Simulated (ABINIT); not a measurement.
## Quasiparticle gap of SnSe2 (P-3m1) in ABINIT

Aim: the G0W0 gap of SnSe2 (P-3m1) on PBE with spin-orbit coupling, step by step.

Main program and level: ABINIT 10.8.3; PBE and many-body steps on it, plane waves.

**The experiments to reproduce.**

- Gap 1.21 ± 0.04 eV: quasiparticle gap from STS band edges on large flat area; scanning tunneling spectroscopy, log dI/dV edge fit; 77.6 K; bulk crystal (n-type SnSe2 region of partially converted crystal) (“Lateral heterostructures formed by thermally converting n-type SnSe2 to p-type SnSe”, 2018, arxiv:1804.01202).

- Gap 1 eV: indirect gap from optical absorption (approximate); optical absorption; bulk crystal (quoted in “Lateral heterostructures formed by thermally converting n-type SnSe2 to p-type SnSe”, 2018, arxiv:1804.01202).

- Gap 1.207 eV: direct band-edge excitonic transition; piezoreflectance; 300 K; bulk crystal (CVT-grown single crystal) (“Temperature Dependent Excitonic Transition Energy and Enhanced Electron-Phonon Coupling in Layered Ternary SnS2-xSex Semiconductors with Fully Tunable Stoichiometry”, 2021, pmc:8069899).

Report form: the programs' logs are mostly left out.

### 1. The structure

The structure is trigonal, space group P-3m1 (No. 164). The conventional cell has a = 3.811 Å, b = 3.811 Å, c = 6.136 Å, α = 90.00°, β = 90.00°, γ = 120.00°. Nearest to Sn lie 6 Se at 2.68 Å. Nearest to Se lie 3 Sn at 2.68 Å. Farther neighbours and most contacts between anions are not listed.

The cell and positions come from the Crystallography Open Database and are kept as given unless a step says otherwise.

### 2. Ground state

This step: ABINIT 10.8.3; DFT, PBE with spin-orbit coupling, plane waves, norm-conserving pseudopotentials.

The ground-state density comes first.

run.abi reads:

```
acell 3*1.0 Angstrom
rprim 
  3.810999999987 0.000000000003 0.000000000000
  -1.905499999996 3.300422813810 0.000000000000
  0.000000000000 0.000000000000 6.136000000000
ntypat 2
znucl 50 34
natom 3
typat 1 2 2
xred 
  0.000000000000 0.000000000000 0.000000000000
  0.333333333333 0.666666666667 0.249000000000
  0.666666666667 0.333333333333 0.751000000000
pp_dirpath "pseudos"
pseudos "Sn.upf, Se.upf"
ecut 48
nspinor 2
ngkpt 6 6 4
nshiftk 1
shiftk 0 0 0
kptopt 1
chksymbreak 0
nband 80
occopt 1
tolvrs 1e-08
nstep 60
prtwf 0
indata_prefix "in"
outdata_prefix "out"
tmpdata_prefix "tmp"
```

Command:

```
OMP_NUM_THREADS=1 mpirun -n 4 abinit run.abi > log
```

The job ended after 10 min (4 MPI ranks of Arm Neoverse V1, shared host; peak memory 0.95 GiB).

Numbers from this step:

* total energy: -24436.0478 eV
* gap: 0.7744 eV
* k of the valence top: 0, 0, 0
* k of the conduction bottom: 0.5, 0, 0.25
* least direct gap: 1.056 eV
* pressure: 4.277 GPa

The gap is indirect, with the least direct gap 0.28 eV higher.

The cutoff was set for levels, not for stress, so the pressure can be off by some GPa.

### 3. Bands along the symmetry lines

Levels along a band path, at the cheap level, show where the edges lie and whether the meshes to come will hold them.

run.abi reads:

```
acell 3*1.0 Angstrom
rprim 
  3.810999999987 0.000000000003 0.000000000000
  -1.905499999996 3.300422813810 0.000000000000
  0.000000000000 0.000000000000 6.136000000000
ntypat 2
znucl 50 34
natom 3
typat 1 2 2
xred 
  0.000000000000 0.000000000000 0.000000000000
  0.333333333333 0.666666666667 0.249000000000
  0.666666666667 0.333333333333 0.751000000000
pp_dirpath "pseudos"
pseudos "Sn.upf, Se.upf"
ecut 48
nspinor 2
iscf -2
irdden 1
kptopt 0
nkpt 39
kpt 
  0.00000000 0.00000000 0.00000000
  0.12500000 0.00000000 0.00000000
  0.25000000 0.00000000 0.00000000
  0.37500000 0.00000000 0.00000000
  0.50000000 0.00000000 0.00000000
  0.45833333 0.08333333 0.00000000
  0.41666666 0.16666666 0.00000000
  0.37500000 0.25000000 0.00000000
  0.33333333 0.33333333 0.00000000
  0.25000000 0.25000000 0.00000000
  0.16666666 0.16666666 0.00000000
  0.08333333 0.08333333 0.00000000
  0.00000000 0.00000000 0.00000000
  0.00000000 0.00000000 0.12500000
  0.00000000 0.00000000 0.25000000
  0.00000000 0.00000000 0.37500000
  0.00000000 0.00000000 0.50000000
  0.12500000 0.00000000 0.50000000
  0.25000000 0.00000000 0.50000000
  0.37500000 0.00000000 0.50000000
  0.50000000 0.00000000 0.50000000
  0.45833333 0.08333333 0.50000000
  0.41666666 0.16666666 0.50000000
  0.37500000 0.25000000 0.50000000
  0.33333333 0.33333333 0.50000000
  0.25000000 0.25000000 0.50000000
  0.16666666 0.16666666 0.50000000
  0.08333333 0.08333333 0.50000000
  0.00000000 0.00000000 0.50000000
  0.50000000 0.00000000 0.50000000
  0.50000000 0.00000000 0.37500000
  0.50000000 0.00000000 0.25000000
  0.50000000 0.00000000 0.12500000
  0.50000000 -0.00000000 0.00000000
  0.33333333 0.33333333 0.50000000
  0.33333333 0.33333333 0.37500000
  0.33333333 0.33333333 0.25000000
  0.33333333 0.33333333 0.12500000
  0.33333333 0.33333333 0.00000000
istwfk *1
nband 86
nbdbuf 6
tolwfr 1e-08
nstep 40
prtwf 0
prtvol 0
indata_prefix "in"
outdata_prefix "out"
tmpdata_prefix "tmp"
```

The job ended after 7.1 min (4 MPI ranks; peak memory 1.2 GiB).

This step gave:

- gap: 0.7293 eV
- k of the valence top: 0.125, 0, 0
- k of the conduction bottom: 0.5, 0, 0.375
- least direct gap: 1.056 eV

The gap is 0.729 eV, −0.045 eV from the run before at this level.

The electronic bands at the labelled points (eV, zero at the top of the highest filled band):

```csv
point,band 67,band 68,band 69,band 70,band 71,band 72,band 73,band 74
Γ,-0.33,-0.33,-0.02,-0.02,1.04,1.04,2.85,2.85
halfway,-0.37,-0.37,-0.12,-0.12,1.94,1.94,3.87,3.87
M,-1.29,-1.29,-0.37,-0.37,1.10,1.10,3.72,3.72
halfway,-1.41,-1.41,-1.23,-1.23,1.49,1.49,5.14,5.14
K,-1.62,-1.62,-1.57,-1.57,1.36,1.36,6.47,6.47
halfway,-1.33,-1.33,-0.21,-0.21,2.15,2.15,4.83,4.83
Γ,-0.33,-0.33,-0.02,-0.02,1.04,1.04,2.85,2.85
halfway,-0.52,-0.52,-0.25,-0.25,1.89,1.89,2.85,2.85
A,-0.45,-0.45,-0.18,-0.18,2.39,2.39,2.81,2.81
halfway,-1.48,-1.48,-0.48,-0.48,1.65,1.65,4.42,4.42
L,-0.99,-0.99,-0.70,-0.70,0.81,0.81,4.19,4.19
halfway,-0.70,-0.70,-0.47,-0.47,1.72,1.72,4.61,4.61
H,-0.49,-0.49,-0.40,-0.40,2.48,2.48,4.58,4.58
halfway,-1.02,-1.02,-0.84,-0.84,2.18,2.18,4.47,4.47
A,-0.45,-0.45,-0.18,-0.18,2.39,2.39,2.81,2.81
jump to L,-0.99,-0.99,-0.70,-0.70,0.81,0.81,4.19,4.19
halfway,-0.93,-0.93,-0.53,-0.53,0.76,0.76,3.93,3.93
M,-1.29,-1.29,-0.37,-0.37,1.10,1.10,3.72,3.72
jump to H,-0.49,-0.49,-0.40,-0.40,2.48,2.48,4.58,4.58
halfway,-1.05,-1.05,-0.99,-0.99,1.88,1.88,5.45,5.45
K,-1.62,-1.62,-1.57,-1.57,1.36,1.36,6.47,6.47
```

### 4. Empty states on the mesh, 3×3×2 mesh, 228 bands

The sums over transitions need many empty states on a uniform mesh; this step solves for them.

run.abi reads:

```
acell 3*1.0 Angstrom
rprim 
  3.810999999987 0.000000000003 0.000000000000
  -1.905499999996 3.300422813810 0.000000000000
  0.000000000000 0.000000000000 6.136000000000
ntypat 2
znucl 50 34
natom 3
typat 1 2 2
xred 
  0.000000000000 0.000000000000 0.000000000000
  0.333333333333 0.666666666667 0.249000000000
  0.666666666667 0.333333333333 0.751000000000
pp_dirpath "pseudos"
pseudos "Sn.upf, Se.upf"
ecut 48
nspinor 2
ngkpt 3 3 2
nshiftk 1
shiftk 0 0 0
kptopt 1
chksymbreak 0
iscf -2
irdden 1
istwfk *1
nband 228
nbdbuf 20
tolwfr 1e-09
nstep 60
prtvol 0
indata_prefix "in"
outdata_prefix "out"
tmpdata_prefix "tmp"
```

It took 6.3 min on 4 MPI ranks; peak memory 0.73 GiB.

This step gave:

```yaml
gap: 1.056 eV
k_of_the_valence_top: 0, 0, 0
k_of_the_conduction_bottom: 0, 0, 0
least_direct_gap: 1.056 eV
k_points_computed: 6
lowest_point_of_the_top_converged_band_above_the_valence_top: 46.14 eV
```

On this mesh the gap is 1.056 eV. The earlier step found 0.774 eV, so this mesh misses an edge.

### 5. Screening, 3×3×2 mesh, 208 bands, screening to 119.7 eV

The RPA dielectric matrix is built and inverted for each q.

This step: RPA screening on PBE with spin-orbit coupling, plane waves, norm-conserving pseudopotentials.

Edit run.abi of step 4 so:

```diff
@@ -22,10 +22,11 @@
 chksymbreak 0
-iscf -2
-irdden 1
 istwfk *1
-nband 228
-nbdbuf 20
-tolwfr 1e-09
-nstep 60
-prtvol 0
+occopt 1
+irdwfk 1
+optdriver 3
+nband 208
+ecuteps 4.4
+inclvkb 0
+awtr 1
+symchi 1
 indata_prefix "in"
```

Elapsed: 3.4 min, on 4 MPI ranks; peak memory 3.2 GiB.

Numbers from this step:

| Item | Value |
| --- | --- |
| ε∞ with local fields, on this mesh, along the program's q direction | 23.58 |
| the same without local fields | 26.96 |
| plasma frequency | 35.36 eV |
| plane waves in the screening matrix | 245 |

Local fields lower ε∞ by 13 %. On a Γ-centred mesh this coarse the value itself is usually too large, while a short band sum pulls it down.

### 6. Self-energy, 3×3×2 mesh, 208 bands, screening to 119.7 eV

The self-energy is evaluated for the states that the input lists, and the levels follow from it, in one-shot runs by the linearised quasiparticle equation.

This step: G0W0 on PBE with spin-orbit coupling, plane waves, norm-conserving pseudopotentials.

Edit run.abi of step 5 so:

```diff
@@ -25,8 +25,15 @@
 irdwfk 1
-optdriver 3
+optdriver 4
 nband 208
+gwcalctyp 0
+ecutsigx 48
+symsigma 0
+nkptgw 1
+kptgw 
+  0.0000000000 0.0000000000 0.0000000000
+bdgw 
+  67 74
 ecuteps 4.4
-inclvkb 0
-awtr 1
-symchi 1
+irdscr 1
+ppmodel 1
 indata_prefix "in"
```

The job ended after 67 s (4 MPI ranks; peak memory 3 GiB; 4.5 min of CPU time).

This step gave:

```
G0W0 gap on the points computed              : 1.599 eV
starting gap on the mesh                     : 1.056 eV
k of the valence top                         : 0, 0, 0
k of the conduction bottom                   : 0, 0, 0
Z at the valence top                         : 0.794
Z at the conduction bottom                   : 0.812
least direct G0W0 gap on the computed points : 1.599 eV
```

The gap on the mesh goes from 1.06 eV to 1.60 eV, a correction of +0.54 eV. The start differs from the 0.77 eV found before because the two sample other k points.

Limits: finite bands, cutoff and mesh; screening head approximate; coarse k mesh. v1 is the top filled band, c1 the lowest empty one. Levels before and after the correction, in eV, zero at the valence-band top of each column:

```csv
,conduction bottom,valence top
Kohn-Sham,1.06,0.00
G0W0,1.60,0.00
```

```csv
,level,energy (eV)
Kohn-Sham,Γ v4-v3,-0.315
Kohn-Sham,Γ v2-v1,0.000
Kohn-Sham,Γ c1-c2,1.056
Kohn-Sham,Γ c3-c4,2.870
G0W0,Γ v4-v3,-0.328
G0W0,Γ v2-v1,0.000
G0W0,Γ c1-c2,1.599
G0W0,Γ c3-c4,3.259
```

### 7. Where the time went

Times are wall times on 4 MPI ranks of Arm Neoverse V1, shared host, good to a factor of about two.

```csv
step,time,share,memory (GiB)
ground state,10 min,36 %,0.95
bands along the symmetry lines,7.1 min,25 %,1.2
empty states on the mesh,6.3 min,23 %,0.73
screening,3.4 min,12 %,3.2
self-energy,67 s,4 %,3.0
```

### 8. Results

| Property | Result |
| --- | --- |
| PBE gap | 0.73 eV, indirect |
| G0W0 gap on the mesh | 1.60 eV |
| G0W0 gap over the zone (rigid shift) | 1.27 eV |
| GW settings | 3×3×2 mesh, 208 bands, screening to 119.7 eV, Godby-Needs plasmon pole |
| known limits | not at the basis limit; screening head approximate; coarse k mesh |

G0W0 moves the gap on the mesh from 1.06 eV to 1.60 eV (+0.54 eV), with Z of 0.79 and 0.81 at the edges. The mesh misses the band edges by 0.33 eV in all; a rigid shift gives 1.27 eV for the zone. Local fields lower the RPA ε∞ on this mesh from 26.96 to 23.58; a Γ-centred mesh this coarse tends to raise both, most where the direct gap is narrow, while a short band sum lowers them. Only 1 of the mesh's irreducible points was corrected, so a valley elsewhere could overtake. Against experiment, by G0W0@PBE: the gap of 1.27 eV lies +0.06 eV from the measured 1.21 ± 0.04 eV (electronic, 77.6 K, 2018); the gap of 1.27 eV lies +0.27 eV from the measured 1 eV (indirect, quoted 2018); the gap of 1.27 eV lies +0.06 eV from the measured 1.207 eV (exciton, 300 K, 2021). An exciton line or allowed optical edge lies below the quasiparticle gap by the binding energy; a forbidden edge can push the onset above it. The calculation has static nuclei and no excitons; a measured gap holds zero-point and thermal motion, which mostly lowers it. Bands and cutoff are finite, so the gap is not at the basis limit. The miss can reach some tenths of an eV and take either sign; the mesh is an error of its own. In the G0W0 run levels were corrected at 1 k point alone, so a gap called «on the mesh» is the least over those, and an edge elsewhere would be missed. A denser mesh or path gives a starting gap of 0.73 eV: the GW mesh misses a band edge, so its gaps are not the fundamental one. The 3×3×2 mesh is coarse for this cell, which bears on the long-range parts of exchange and screening. The long-wavelength limit of the screening leaves out the non-local commutator, which shifts ε∞.

[Paths, hosts, dates, memory and timing lines, banners, echoed tables and standing remarks are left out of the program output.]

[Logs are printed without paths, hosts, clocks, repeated set-up lines and the standing remarks that a program may print on its own settings, such as how far it seeks lower states.]

[Runs of the session that timed out or met a known fault of the program may be left out.]

[Hosts, paths, dates, database ids (printed as entryN), source tags and the programs' standing remarks are cut or masked in the printed files.]

[G0W0 gaps are taken among the corrected bands and points alone; a level outside them can change the order at an edge.]

[Where the unnamed code stands beside ABINIT at settings called matched, ABINIT's density can come from a denser mesh and the files from another edition; pairs whose starting gaps differed by over 0.03 eV were left out, so agreement reads better than it is.]
